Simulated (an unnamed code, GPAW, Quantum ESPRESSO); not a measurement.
# Simulated XPS, UPS and emission spectra of BeS, part 2 of 8

What would valence photoemission of BeS look like, and what sets its shape?

unnamed code, Quantum ESPRESSO 7.5 and GPAW 26.7.0; DFT, PBEsol, plane-wave PAW, default files, scalar-relativistic (the session's first sound run).

So far. Step 2 (Self-consistent run, DOS and bands): At this level the gap is 2.92 eV on the path.

The database entry behind the starting cell differs from later determinations by our own check (0.1 to 0.3 % short, probably kX units), so it need not match the best structure at ambient conditions.

## (3) Another volume

A changed volume shows how band widths and levels follow the bond length.

The cell differs from the one that the last finished run ended in (a 3.429 → 3.383 Å, b 3.429 → 3.383 Å, c 3.429 → 3.383 Å).

input.yaml reads:

```yaml
crystal:
  lattice:
    - [0.0, 2.3922257121, 2.3922257121]
    - [2.3922257121, 0.0, 2.3922257121]
    - [2.3922257121, 2.3922257121, 0.0]
  atoms:
    - { symbol: S, position: [0.75, 0.75, 0.75] }
    - { symbol: Be, position: [0.0, 0.0, 0.0] }
kpoints:
  mp_grid: { grid: [10, 10, 10] }
  band_path:
    path:
      - [[0.0, 0.0, 0.0], [-0.5, -0.5, 0.0], [-0.375, -0.375, 0.25]]
      - [[-0.375, 0.0, 0.375], [0.0, 0.0, 0.0], [0.0, 0.0, 0.5], [-0.5, -0.25, 0.25], [-0.5, -0.5, 0.0]]
    npoints: 15
scf:
  occupations: { method: fermi_dirac, width: 0.02 }
  n_extra_bands: 8
hamiltonian:
  xc: pbesol
  pseudopotentials: { kind: paw }
output:
  forces: true
  stress: true
  dos:
    projected: true
    de: 0.05
    e_range: [-36, 12]
    nscf_kmesh: { grid: [18, 18, 18] }
  fatbands: true
```

Launch:

```
> dft run input.yaml --threads 4 --pin off --max-ram 8192MiB --backend cpu --events-out ev --progress --plain --runs-dir out
```

Numbers of over 12 decimals in the logs are rounded to 6 here.

The log of the run:

```text
[...]
Crystal: 2 atoms, lattice volume = 27.380 Å³
Basis set: ecut = 420 eV, 531 PW (Γ), exchange–correlation on 48×48×48 points (8 copies of the dense FFT grid, shifted against one another)
Bands: 12, of which v1, the nominal top of the filled ones, is band 4 counted from 1 (3 counted from 0)
Symmetry: 24 space group operations
[...]
k-points: 47 of 1000 (time reversal used)
[...]
SCF iter   1: F=—  HF=-977.435721 eV  |F-HF|=—  |Δ(HF+E_count)|=         —  Δρ=3.68e-3  dr2=4.92e-3  ethr=1.77e-3  ⟨swp⟩=5.3  Hψ=3830  notcnv=0
[...]
SCF iter   6: F=-977.434386 eV  HF=-977.434386 eV  |F-HF|=4.51e-10  |Δ(HF+E_count)|=   1.11e-9  Δρ=1.40e-6  dr2=6.76e-10  ethr=4.53e-11  ⟨swp⟩=5.3  Hψ=2671  notcnv=0
SCF 1 converged in 6 iterations: F = -977.434386 eV  dr2 = 6.76e-10
[...]
NSCF: frozen V_eff on 92 k-points
[...]
SCF converged after 6 iterations
Free energy (F): -977.434386 eV
[...]
Internal energy: -977.434386 eV  (E = F + TS)
E sigma→0 (E₀):  -977.434386 eV
Fermi energy:    7.196370 eV
[...]
--- Stress (GPa, compression-positive) ---
        3.455188      -0.000000      -0.000000
       -0.000000       3.455188       0.000000
       -0.000000       0.000000       3.455188
  P = ⅓ Tr σ = 3.4552 GPa (34.552 kbar)
--- Band table (eV; the first three rows and the last of 47) ---
  k-point 0: bands = [-8.2143, 5.7816, 5.7816, 5.7816, 11.3408, 11.3408, 11.3408, 11.8337, ... 4 higher]
  k-point 1: bands = [-8.0928, 4.9088, 5.6377, 5.6377, 11.3480, 11.5950, 11.5950, 12.7078, ... 4 higher]
  k-point 2: bands = [-7.7445, 3.1831, 5.3138, 5.3138, 11.3393, 12.0976, 12.0976, 14.4061, ... 4 higher]
  k-point 46: bands = [-5.8180, 1.1249, 1.8919, 2.2392, 11.4661, 12.9757, 15.0151, 15.5752, ... 4 higher]
```

Run time: 1.6 s. Hardware: 4 threads of AMD EPYC 7B13 (Zen 3), shared host; peak memory 0.36 GiB.

This step gave:

* free energy: -977.4344 eV
* Fermi energy: 7.196 eV
* pressure: 3.455 GPa
* gap on the k-mesh: 2.829 eV
* share of occupied states in no projected shell: 0.0394 of the occupied states in the window
* gap on the path: 2.829 eV
* least direct gap on the path: 5.55 eV

Electronic bands along the path, in eV, zero at the valence-band maximum; v1 is the highest filled band, c1 the lowest empty one:

```csv
point,v4,v3,v2,v1,c1,c2,c3
Γ,-14.00,0.00,0.00,0.00,5.56,5.56,5.56
0.53 of the way,-12.93,-3.09,-1.86,-1.86,4.16,6.24,9.08
X,-11.66,-5.28,-2.81,-2.81,2.83,4.74,13.00
0.53 of the way,-11.64,-5.13,-3.48,-2.67,3.44,5.49,12.10
U,-11.67,-4.78,-4.39,-2.34,4.15,7.43,10.65
jump to K,-11.67,-4.78,-4.39,-2.34,4.15,7.43,10.65
0.53 of the way,-13.08,-3.46,-2.08,-0.54,6.27,6.68,7.07
Γ,-14.00,0.00,0.00,0.00,5.56,5.56,5.56
0.53 of the way,-13.20,-3.77,-0.69,-0.69,5.54,6.53,6.53
L,-12.25,-6.13,-1.10,-1.10,5.50,6.43,6.43
0.53 of the way,-11.91,-5.49,-3.09,-2.08,5.93,6.64,9.49
W,-11.59,-4.44,-4.15,-3.61,6.34,7.92,8.47
0.53 of the way,-11.63,-5.06,-3.27,-3.21,3.99,5.69,11.46
X,-11.66,-5.28,-2.81,-2.81,2.83,4.74,13.00
```

Of the projections kept (S s, S p, Be s, not projected), the largest for each band there; the rest of the weight can lie on other orbitals:

```csv
point,v4,v3,v2,v1,c1,c2,c3
Γ,S s 0.54,S p 0.95,S p 0.95,S p 0.95,not projected 0.96,not projected 0.96,not projected 0.96
X,S s 0.98,S p 0.80,S p 0.94,S p 0.94,not projected 0.99,Be s 0.44,not projected 0.95
U,S s 0.97,S p 0.78,S p 0.92,S p 0.94,not projected 0.86,not projected 0.68,not projected 0.94
K,S s 0.97,S p 0.78,S p 0.92,S p 0.94,not projected 0.86,not projected 0.68,not projected 0.94
Γ,S s 0.54,S p 0.95,S p 0.95,S p 0.95,not projected 0.96,not projected 0.96,not projected 0.96
L,S s 0.87,S p 0.85,S p 0.93,S p 0.93,Be s 0.50,not projected 0.95,not projected 0.95
```

The electronic bands as a text plot (rows in eV, shown from -8.0 to 5.6 only):

```
    5.3 |++++    ++    +    ++        +    ++++++++         + ++
    4.7 |    +     ++++   ++                                    +
    4.1 |     +++        +                                   +
    3.6 |        ++    ++                                     +
    3.0 |          ++++                                        ++
    2.5 |
    1.9 |
    1.3 |
    0.8 |
    0.2 |*                          *****
   -0.4 | **                     ************
   -0.9 |  ***                ***  **    *   ******
   -1.5 |    **             **   ***               ***
   -2.1 |      ***        **      *       *         * **
   -2.6 |     *   ********     ***         *         *  *       *
   -3.2 |      *      **      *             *         ** *   ***
   -3.8 |       **      *   **  *                       * ***
   -4.3 |         *      ***   *             *           ***
   -4.9 |          *   ********               *         *   ***
   -5.5 |           ***                        *      **       **
   -6.0 |                                       ******
   -6.6 |
   -7.2 |
   -7.7 |
         Γ           X  U|K            Γ         L        W     X
```

This run's widths, added to any smearing of the DOS itself: Gaussian 0.3 eV, Lorentzian 0.05 eV plus 0.08 an eV of depth. Intensity against binding energy, zero at the valence-band maximum; values in % of the maximum within 13 eV:

```csv
binding energy (eV),21.2 eV,40.8 eV,250 eV,1486.7 eV,8047.8 eV
-1,1.40,1.64,1.54,0.903,0.404
0,9.62,9.53,9.77,4.82,1.34
1,72.0,69.6,71.9,34.4,8.44
2,98.5,97.2,98.3,47.6,12.3
3,83.8,86.7,84.2,41.8,12.0
4,56.2,63.3,57.4,30.2,10.5
5,76.9,91.6,76.5,39.3,13.0
6,18.6,22.2,18.9,9.97,3.55
7,3.15,4.92,4.03,2.98,1.89
8,1.40,3.62,2.80,2.89,2.40
9,0.825,4.43,3.26,4.21,3.93
10,0.551,8.08,5.81,8.50,8.32
11,-,26.0,18.9,29.2,29.2
12,-,89.9,63.9,99.6,99.6
13,-,54.3,34.2,51.7,51.3
14,-,19.8,11.6,17.3,17.1
15,-,6.46,4.03,5.96,5.88
```

Maxima picked by a test of local sharpness, so broad peaks and shoulders can be missing; peaks within 0.45 eV of a curve's cut are left out. Valence peaks, by row:

```csv
photon energy (eV),binding energy (eV),height (% of the maximum within 13 eV),main shell,its share (%)
21.2,4.93,78.97,S 3p,89.79
21.2,2.38,100,S 3p,95.62
40.8,12.08,90.64,S 3s,84.58
40.8,4.93,94.19,S 3p,70.13
40.8,2.48,100,S 3p,88.86
250,12.03,64.18,S 3s,95.69
250,4.93,78.67,S 3p,91.98
250,2.38,100,S 3p,97.58
1487,12.03,100,S 3s,98.86
1487,4.93,40.57,S 3p,83.39
1487,2.43,48.72,S 3p,93.57
8048,12.03,100,S 3s,99.7
8048,4.88,13.66,S 3p,53.91
8048,2.58,13.07,S 3p,75.53
```

Spectra as before, but with a recipe of its own (widths, and in some runs the light), which changes peak heights and what is resolved: Gaussian 0.3 eV, Lorentzian 0.05 eV plus 0.08 times the binding energy, unpolarised light, analyser at 54.7°, Fermi edge at 300 K; some photon energies differ too.

The two runs compared:

```csv
quantity,this run,base run,difference
gap on the path (eV),2.8294,2.9249,-0.0955
least direct gap on the path (eV),5.55,5.5317,0.0183
gap on the k-mesh (eV),2.8294,2.9249,-0.0956
```

The two runs differ clearly in the gap on the k-mesh: 2.83 eV against 2.92 eV.

(Continued in part 3 of 8.)

[Logs are printed without paths, hosts, clocks, repeated set-up lines and the standing remarks that a program may print on its own settings, such as how far it seeks lower states.]

[Hosts, paths, dates, database ids (printed as entryN), source tags and the programs' standing remarks are cut or masked in the printed files.]

[Maps of the electrostatic potential energy from the unnamed code leave out the sawtooth potential of an applied field or a dipole correction, so their vacuum need not be flat; work functions include it.]

[Peak lists hold at most the 14 tallest peaks of each spectrum; further lines can be left out.]
